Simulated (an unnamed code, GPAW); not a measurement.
**Accuracy in the optics of TlZnCl3 (model structure)**

Aim: to see which settings the spectrum of TlZnCl3 (model structure) depends on. The structure is a model built here, which may or may not match a known phase. It was built so: All Mn replaced by Zn in the Pm-3m structure of MnTlCl3. The cell is first relaxed with the unnamed code.

Method: DFT, RPBE, plane-wave PAW (GPAW data sets), scalar-relativistic, RPA, optical limit, in GPAW 26.7.0.

## (1) Set-up

The structure is cubic, space group Pm-3m (No. 221). Conventional cell: a = 4.938 Å, b = 4.938 Å, c = 4.938 Å, α = 90.00°, β = 90.00°, γ = 90.00°. Nearest to Tl lie 12 Cl at 3.49 Å. Nearest to Zn lie 6 Cl at 2.47 Å. Nearest to Cl lie 2 Zn at 2.47 Å. All Mn replaced by Zn in the Pm-3m structure of MnTlCl3. Farther neighbours and most contacts between anions are not listed.

## (2) Relaxation

Spectra hang on bond lengths, so the cell is first brought to its minimum.

This step: DFT, RPBE, plane-wave PAW, default files, scalar-relativistic, relaxation (unnamed code).

File input.yaml:

```yaml
crystal:
  lattice:
    - [4.93781558, 0.0, 0.0]
    - [0.0, 4.93781558, 0.0]
    - [0.0, 0.0, 4.93781558]
  atoms:
    - { symbol: Tl, position: [0.0, 0.0, 0.0] }
    - { symbol: Zn, position: [0.5, 0.5, 0.5] }
    - { symbol: Cl, position: [0.5, 0.0, 0.5] }
    - { symbol: Cl, position: [0.5, 0.5, 0.0] }
    - { symbol: Cl, position: [0.0, 0.5, 0.5] }
kpoints:
  mp_grid: { grid: [5, 5, 5] }
scf:
  occupations: { method: fermi_dirac, width: 0.05 }
hamiltonian:
  xc: rpbe
output:
  forces: true
  stress: true
relax:
  f_tol: 0.02
  max_steps: 50
  cell: {}
```

Launch:

```console
dft run input.yaml --threads 1 --pin off --max-ram 4096MiB --backend cpu --events-out ev --progress --plain --runs-dir out
```

Numbers of over 12 decimals in the logs are rounded to 6 here.

The program printed:

```text
Engine: dft, aarch64-unknown-linux-gnu
Pseudopotentials: kind: paw
Pseudopotential: Tl, paw, valence charge 13, recommended cutoff 420 eV (normal), Tl.paw
Pseudopotential: Zn, paw, valence charge 12, recommended cutoff 420 eV (normal), Zn.paw
Pseudopotential: Cl, paw, valence charge 7, recommended cutoff 420 eV (normal), Cl.paw
Functional definition: RPBE
  parameter kappa = 0.804
[...]
cell:  # Å, volume = 132.1593 Å³
    - [5.093691, 0, 0]
    - [0, 5.093691, 0]
    - [0, 0, 5.093691]
  atoms:
    - { symbol: Tl, position: [0, 0, 0] }
    - { symbol: Zn, position: [0.500000, 0.500000, 0.500000] }
    - { symbol: Cl, position: [0.500000, 0, 0.500000] }
    - { symbol: Cl, position: [0.500000, 0.500000, 0] }
    - { symbol: Cl, position: [0, 0.500000, 0.500000] }
[key lines of the parts left out:]
SCF converged after 8 iterations
Free energy (F): -18038.483641 eV
Fermi energy:    3.743730 eV
P = ⅓ Tr σ = 0.0082 GPa (0.082 kbar)
```

Run time: 9.6 s. Hardware: 1 thread of Arm Neoverse V2, shared host; peak memory 0.38 GiB.

Step by step:

| step | energy less that of the first step (eV) | largest force component (eV/Å) | pressure (GPa) | volume (Å³) |
| --- | --- | --- | --- | --- |
| 1 | 0.0000 | 0.0000 | 3.38 | 120.39 |
| 2 | -0.0929 | 0.0000 | 1.25 | 127.09 |
| 3 | -0.1107 | 0.0000 | 0.18 | 131.40 |
| 4 | -0.1110 | 0.0000 | 0.01 | 132.16 |
| 5* | -0.1139 | 0.0000 | 0.01 | 132.16 |

Relaxation steps marked * repeat the geometry before them on a plane-wave basis chosen anew for their cell, so energy and pressure can jump there.

The run keeps the 48 symmetry operations that it works with, so distortions that break them were not tested.

| conventional cell, symmetrised | before | after | change |
| --- | --- | --- | --- |
| a (Å) | 4.938 | 5.094 | +3.2 % |
| b (Å) | 4.938 | 5.094 | +3.2 % |
| c (Å) | 4.938 | 5.094 | +3.2 % |
| volume (Å³/atom) | 24.08 | 26.43 | +9.8 % |

Final coordinates:

```xyz
5
Lattice="5.0937 0.0000 0.0000 0.0000 5.0937 0.0000 0.0000 0.0000 5.0937" Properties=species:S:1:pos:R:3 pbc="T T T"
Tl    0.0000    0.0000    0.0000
Zn    2.5468    2.5468    2.5468
Cl    2.5468    0.0000    2.5468
Cl    2.5468    2.5468    0.0000
Cl    0.0000    2.5468    2.5468
```

The relaxation ends with a pressure of 0.01 GPa.

## (3) Ground state

The self-consistent density comes first; it also tells whether there is a gap, which decides the occupations and the need for a Drude term.

This step: DFT, RPBE, plane-wave PAW (GPAW data sets), scalar-relativistic, ground state (GPAW 26.7.0).

File gs.py:

```python
from ase import Atoms
from ase.dft.bandgap import bandgap
from gpaw import GPAW, PW, FermiDirac

atoms = Atoms(['Tl', 'Zn', 'Cl', 'Cl', 'Cl'],
              cell=[[5.09369074, 0.00000000, 0.00000000],
                    [0.00000000, 5.09369074, 0.00000000],
                    [0.00000000, 0.00000000, 5.09369074]],
              scaled_positions=[[1.00000000, 0.00000000, 1.00000000],
                                [0.50000000, 0.50000000, 0.50000000],
                                [0.50000000, 1.00000000, 0.50000000],
                                [0.50000000, 0.50000000, 0.00000000],
                                [0.00000000, 0.50000000, 0.50000000]],
              pbc=[True, True, True])
atoms.calc = GPAW(mode=PW(500), xc='RPBE', kpts={'size': (5, 5, 5), 'gamma': True},
                  occupations=FermiDirac(0.05), maxiter=150, txt='gs.txt')
print('energy (eV)', atoms.get_potential_energy())
print('Fermi level (eV)', atoms.calc.get_fermi_level())
print('valence electrons', atoms.calc.get_number_of_electrons())
print('gap (eV)', bandgap(atoms.calc, output=None)[0])
print('direct gap (eV)', bandgap(atoms.calc, direct=True, output=None)[0])
atoms.calc.write('gs.gpw')
```

Launch:

```console
OMP_NUM_THREADS=1 python gs.py
```

The program printed:

```text
__  _  _
 | _ |_)|_||  |
 |__||  | ||/\| - 26.7.0

Versions:
  Python: 3.12.14
  ASE:    3.29.0
  Numpy:  2.5.5
  Scipy:  1.18.1
  Libxc:  7.0.0

Input parameters:
  mode=PW(ecut=500.0),
  kpts=MonkhorstPack(size=(5, 5, 5), gamma=True),
  maxiter=150,
  occupations=Occupations(name='fermi-dirac', width=0.05, fixmagmom=False),
  xc=XC(name='RPBE')

Diagonalizing LCAO Hamiltonian
Converting LCAO to pw mode
[...]
|         28 |         9.968 |     0.000 |
|         29 |        11.761 |     0.000 |

Gap: 1.475 eV
Transition (v -> c):
  (s=0, k=9, n=22, [0.40, 0.40, 0.40]) -> (s=0, k=0, n=23, [0.00, 0.00, 0.00])
Direct/indirect transitions are different
Direct gap: 1.954 eV
Transition at: (s=0, k=0, n=22, [0.00, 0.00, 0.00])

--- standard output ---
energy (eV) -12.827451
Fermi level (eV) 2.138146
valence electrons 46.0
gap (eV) 1.474517
direct gap (eV) 1.954075
[key lines of the parts left out:]
Converged in 12 steps
Free energy:     -12.827451
dipole moment: (1.990903, -1.990881, 1.990903)  # |e|*Ang
```

Numbers from this step:

| Property | Result |
| --- | --- |
| energy | -12.83 eV |
| Fermi energy | 2.138 eV |
| gap on the k-mesh | 1.475 eV |
| direct gap on the mesh | 1.954 eV |
| electrons | 46 |

There is a gap, 1.47 eV on this mesh (points off the mesh can give less), so no carriers' term is needed.

## (4) Bands for the response

The response needs many more empty bands than the density does.

This step: DFT, RPBE, plane-wave PAW (GPAW data sets), scalar-relativistic, bands at fixed density (GPAW 26.7.0).

File nscf.py:

```python
from ase.dft.bandgap import bandgap
from gpaw import GPAW, FermiDirac

calc = GPAW('gs.gpw').fixed_density(kpts={'size': (6, 6, 6), 'gamma': True}, nbands=72, convergence={'bands': 66},
                                    occupations=FermiDirac(0.001), txt='nscf.txt')
print('gap (eV)', bandgap(calc, output=None)[0])
print('direct gap (eV)', bandgap(calc, direct=True, output=None)[0])
print('top band over the Fermi level (eV)', min(calc.get_eigenvalues(kpt=k)[65] for k in range(len(calc.get_ibz_k_points()))) - calc.get_fermi_level())
calc.write('full.gpw', mode='all')
```

Launch:

```console
OMP_NUM_THREADS=1 python nscf.py
```

The program printed:

```text
Diagonalizing LCAO Hamiltonian
Converting LCAO to pw mode
convergence criteria:
- Maximum integral of absolute [eigenst]ate change: 4e-08 eV^2 / valence electron
maximum number of iterations: 150

SCF iterations
|iter     |      energy | eigst |  dens |
|iter:   1||             | +3.91 |       |
|iter:   2||             | +2.87 |       |
|iter:   3||             | +1.92 |       |
[...]
[... 35 further cycles ...]
[...]
|iter:  53||             | -7.06 |       |
|iter:  54||             | -7.23 |       |
|iter:  55||             | -7.62c|       |
SCF steps: 55
  __  _  _
 | _ |_)|_||  |
 |__||  | ||/\| - 26.7.0

Versions:
  Python: 3.12.14
  ASE:    3.29.0
  Numpy:  2.5.5
  Scipy:  1.18.1
  Libxc:  7.0.0

Input parameters:
  mode=PW(ecut=500.0),
  convergence={'bands': 66},
  gpts=array([27, 27, 27]),
  kpts=MonkhorstPack(size=(6, 6, 6), gamma=True),
  maxiter=150,
  nbands=72,
  occupations=Occupations(name='fermi-dirac', width=0.001, fixmagmom=False),
  parallel={},
  xc=XC(name='RPBE')

--- standard output ---
gap (eV) 1.400111
direct gap (eV) 1.954075
top band over the Fermi level (eV) 24.092747697968
```

This step gave:

- gap on the k-mesh: 1.400 eV

## (5) Dielectric function, RPA

Transitions between filled and empty bands, summed over the zone, give the optical response, so mesh, band count and broadening shape it.

The induced potential is part of this response.

This step: DFT, RPBE, plane-wave PAW (GPAW data sets), scalar-relativistic, RPA, optical limit (GPAW 26.7.0).

File df.py:

```python
from gpaw.response.df import DielectricFunction

df = DielectricFunction('full.gpw', frequencies={'type': 'nonlinear', 'domega0': 0.03, 'omega2': 8},
                        ecut=50,
                        eta=0.05,
                        nbands=66,
                        txt='df.txt')
for direction in ['x']:
    df.get_dielectric_function(xc='RPA', direction=direction, filename=f'df_{direction}.csv')
```

Launch:

```console
OMP_NUM_THREADS=1 python df.py
```

The program printed:

```text
Using integrator: PointIntegrator
NonLinearFrequencyDescriptor(from 0.000 to 39.674 eV, 434 points)
Nonperiodic BCs:  [False False False]
Using integrator: PointIntegrator
NonLinearFrequencyDescriptor(from 0.000 to 39.674 eV, 434 points)
Nonperiodic BCs:  [False False False]

Calculating chi0 body with:
    Ground state adapter containing:
    Number of spins: 1
    Number of kpoints: 216
    Number of irreducible kpoints: 20
    Number of completely occupied states: 23
    Number of partially occupied states: 23

    Linear response parametrization:
    q_c: [0.0, 0.0, 0.0]
[...]
Calculating chi0 optical extensions with:
    Ground state adapter containing:
    Number of spins: 1
    Number of kpoints: 216
    Number of irreducible kpoints: 20
    Number of completely occupied states: 23
    Number of partially occupied states: 23

    Linear response parametrization:
    Number of frequency points: 434
    Planewave cutoff: 50.0
    Number of bands: 66
    Number of planewaves: 93
    Broadening (eta): 0.05
Integrating chi0 head and wings.

Symmetries of q_c:
    Direct symmetries (Uq -> q): 48
    Indirect symmetries (TUq -> q): 0
In total 48 allowed symmetries.

20 groups of equivalent kpoints. 90.740741% reduction.

Integral kind: spectral function wings
```

This step gave:

| Item | Value |
| --- | --- |
| electronic dielectric constant ε∞, mean over x, y and z (by symmetry where fewer were run) | 3.856 |
| centre of weight of the strongest loss peak in the window | 17.49 eV |

The Im ε, E ∥ x has structure finer than the step of the table below, so its rows give means over 0.5 eV, whole bins alone (the curve runs from 0 to 19.9 eV). Peaks (eV: height): 4.11: 2.66, 4.84: 3.49, 5.42: 7.99, 6.18: 6.60, 7.44: 3.35, 8.64: 2.25, 10.24: 5.52.

Sum at mesh points, not converged in k; values under the direct gap are tails of Lorentzian lines. The Im ε, E ∥ x by photon energy; means over each step:

| photon energy (eV) | Im ε, E ∥ x |
| --- | --- |
| 0.5 | 0.00541 |
| 1.0 | 0.0130 |
| 1.5 | 0.0376 |
| 2.0 | 0.338 |
| 2.5 | 0.642 |
| 3.0 | 1.30 |
| 3.5 | 0.433 |
| 4.0 | 1.42 |
| 4.5 | 1.36 |
| 5.0 | 2.93 |
| 5.5 | 6.05 |
| 6.0 | 5.43 |
| 6.5 | 5.42 |
| 7.0 | 3.39 |
| 7.5 | 2.19 |
| 8.0 | 1.36 |
| 8.5 | 1.58 |
| 9.0 | 1.33 |
| 9.5 | 1.34 |
| 10.0 | 2.91 |
| 10.5 | 2.93 |
| 11.0 | 1.87 |
| 11.5 | 1.66 |
| 12.0 | 1.65 |
| 12.5 | 1.29 |
| 13.0 | 1.07 |
| 13.5 | 1.16 |
| 14.0 | 1.20 |
| 14.5 | 1.21 |
| 15.0 | 1.50 |
| 15.5 | 2.04 |
| 16.0 | 1.47 |
| 16.5 | 0.703 |
| 17.0 | 0.588 |
| 17.5 | 0.591 |
| 18.0 | 0.540 |
| 18.5 | 0.512 |
| 19.0 | 0.468 |
| 19.5 | 0.485 |

## (6) Coarser mesh, 4×4×4

The spectrum is a sum over the zone, so the mesh is the first thing to converge.

This step: DFT, RPBE, plane-wave PAW (GPAW data sets), scalar-relativistic, bands at fixed density (GPAW 26.7.0).

Changes to nscf.py since step 4:

```diff
@@ -3,3 +3,3 @@
 
-calc = GPAW('gs.gpw').fixed_density(kpts={'size': (6, 6, 6), 'gamma': True}, nbands=72, convergence={'bands': 66},
+calc = GPAW('gs.gpw').fixed_density(kpts={'size': (4, 4, 4), 'gamma': True}, nbands=72, convergence={'bands': 66},
                                     occupations=FermiDirac(0.001), txt='nscf.txt')
```

Launch:

```console
OMP_NUM_THREADS=1 python nscf.py
```

The program printed:

```text
Diagonalizing LCAO Hamiltonian
Converting LCAO to pw mode
convergence criteria:
- Maximum integral of absolute [eigenst]ate change: 4e-08 eV^2 / valence electron
maximum number of iterations: 150

SCF iterations
|iter     |      energy | eigst |  dens |
|iter:   1||             | +3.91 |       |
|iter:   2||             | +2.87 |       |
|iter:   3||             | +1.98 |       |
[...]
[... 37 further cycles ...]
[...]
|iter:  55||             | -7.23 |       |
|iter:  56||             | -7.35 |       |
|iter:  57||             | -8.19c|       |
SCF steps: 57
  __  _  _
 | _ |_)|_||  |
 |__||  | ||/\| - 26.7.0

Versions:
  Python: 3.12.14
  ASE:    3.29.0
  Numpy:  2.5.5
  Scipy:  1.18.1
  Libxc:  7.0.0

Input parameters:
  mode=PW(ecut=500.0),
  convergence={'bands': 66},
  gpts=array([27, 27, 27]),
  kpts=MonkhorstPack(size=(4, 4, 4), gamma=True),
  maxiter=150,
  nbands=72,
  occupations=Occupations(name='fermi-dirac', width=0.001, fixmagmom=False),
  parallel={},
  xc=XC(name='RPBE')

--- standard output ---
gap (eV) 1.400111
direct gap (eV) 1.954075
top band over the Fermi level (eV) 24.167045
```

Against step 4 (now k-mesh 4×4×4), the gap on the k-mesh stays at 1.40 eV.

## (7) Dielectric function on the coarser mesh, 4×4×4

A change of the response mesh tests the sum over the zone.

This step: DFT, RPBE, plane-wave PAW (GPAW data sets), scalar-relativistic, RPA, optical limit (GPAW 26.7.0).

df.py is that of step 5.

Launch:

```console
OMP_NUM_THREADS=1 python df.py
```

The program printed:

```text
Using integrator: PointIntegrator
NonLinearFrequencyDescriptor(from 0.000 to 39.674 eV, 434 points)
Nonperiodic BCs:  [False False False]
Using integrator: PointIntegrator
NonLinearFrequencyDescriptor(from 0.000 to 39.674 eV, 434 points)
Nonperiodic BCs:  [False False False]

Calculating chi0 body with:
    Ground state adapter containing:
    Number of spins: 1
    Number of kpoints: 64
    Number of irreducible kpoints: 10
    Number of completely occupied states: 23
    Number of partially occupied states: 23

    Linear response parametrization:
    q_c: [0.0, 0.0, 0.0]
[...]
Calculating chi0 optical extensions with:
    Ground state adapter containing:
    Number of spins: 1
    Number of kpoints: 64
    Number of irreducible kpoints: 10
    Number of completely occupied states: 23
    Number of partially occupied states: 23

    Linear response parametrization:
    Number of frequency points: 434
    Planewave cutoff: 50.0
    Number of bands: 66
    Number of planewaves: 93
    Broadening (eta): 0.05
Integrating chi0 head and wings.

Symmetries of q_c:
    Direct symmetries (Uq -> q): 48
    Indirect symmetries (TUq -> q): 0
In total 48 allowed symmetries.

10 groups of equivalent kpoints. 84.375% reduction.

Integral kind: spectral function wings
```

Numbers from this step:

| Quantity | Value |
| --- | --- |
| electronic dielectric constant ε∞, mean over x, y and z (by symmetry where fewer were run) | 3.913 |
| centre of weight of the strongest loss peak in the window | 17.54 eV |

The sum runs over mesh points 0.31 Å⁻¹ apart with no interpolation, so peaks are partly noise of the mesh, and static values can be far off.

The Im ε has structure finer than the step of the table below, so its rows give means over 1 eV, whole bins alone (the curve runs from 0 to 19.9 eV). Peaks (eV: height): base run 4.1: 2.66, 4.8: 3.49, 5.4: 7.99, 6.2: 6.60, 7.4: 3.35, 8.6: 2.25, 10.2: 5.52; dielectric function on the coarser mesh, 4×4×4 4.2: 4.12, 5.7: 8.63, 6.2: 8.19, 6.4: 5.81, 6.7: 4.98, 7.0: 5.97, 10.2: 4.79.

The runs together. Table of Im ε by photon energy; means over each step:

| photon energy (eV) | base run | dielectric function on the coarser mesh, 4×4×4 |
| --- | --- | --- |
| 1 | 0.0143 | 0.0210 |
| 2 | 0.241 | 0.562 |
| 3 | 1.04 | 0.564 |
| 4 | 1.07 | 1.76 |
| 5 | 3.53 | 2.77 |
| 6 | 5.47 | 5.83 |
| 7 | 3.63 | 3.79 |
| 8 | 1.48 | 1.60 |
| 9 | 1.42 | 1.18 |
| 10 | 2.81 | 2.54 |
| 11 | 1.81 | 2.07 |
| 12 | 1.63 | 1.60 |
| 13 | 1.12 | 1.13 |
| 14 | 1.19 | 1.20 |
| 15 | 1.58 | 1.58 |
| 16 | 1.43 | 1.38 |
| 17 | 0.600 | 0.643 |
| 18 | 0.541 | 0.540 |
| 19 | 0.488 | 0.484 |

ε∞ goes from 3.86 to 3.91 and the centre of weight of the strongest loss peak stays at 17.5 eV.

## (8) Results

- electronic dielectric constant ε∞, mean over x, y and z (by symmetry where fewer were run) (RPA): 3.86
- centre of weight of the strongest loss peak in the window, first axis: 17.5 eV

ε∞ moves in “dielectric function on the coarser mesh, 4×4×4” (+1 %). On the mesh the gap is 1.40 eV and the least direct gap 1.95 eV, so on this mesh the band edges lie at different points. Excitons and phonon-assisted transitions are missing; RPBE gaps are as a rule too small, which pulls the onset down and ε∞ up, while the missing spin-orbit coupling works the other way with such heavy atoms. Spin-orbit coupling is left out although heavy atoms are present. In this version of GPAW the matrix elements of the optical limit are incomplete, which can lower ε − 1 by up to a tenth where first-row anions or d states rule, and shift it by more in d metals. In the base run the sum runs over mesh points 0.21 Å⁻¹ apart with no interpolation, so peaks are partly noise of the mesh and static values carry its error.

[Machine, clock and banner lines and Python warnings are left out of the logs.]

[Logs are printed without paths, hosts, clocks, repeated set-up lines and the standing remarks that a program may print on its own settings, such as how far it seeks lower states.]

[Hosts, paths, dates, database ids (printed as entryN), source tags and the programs' standing remarks are cut or masked in the printed files.]
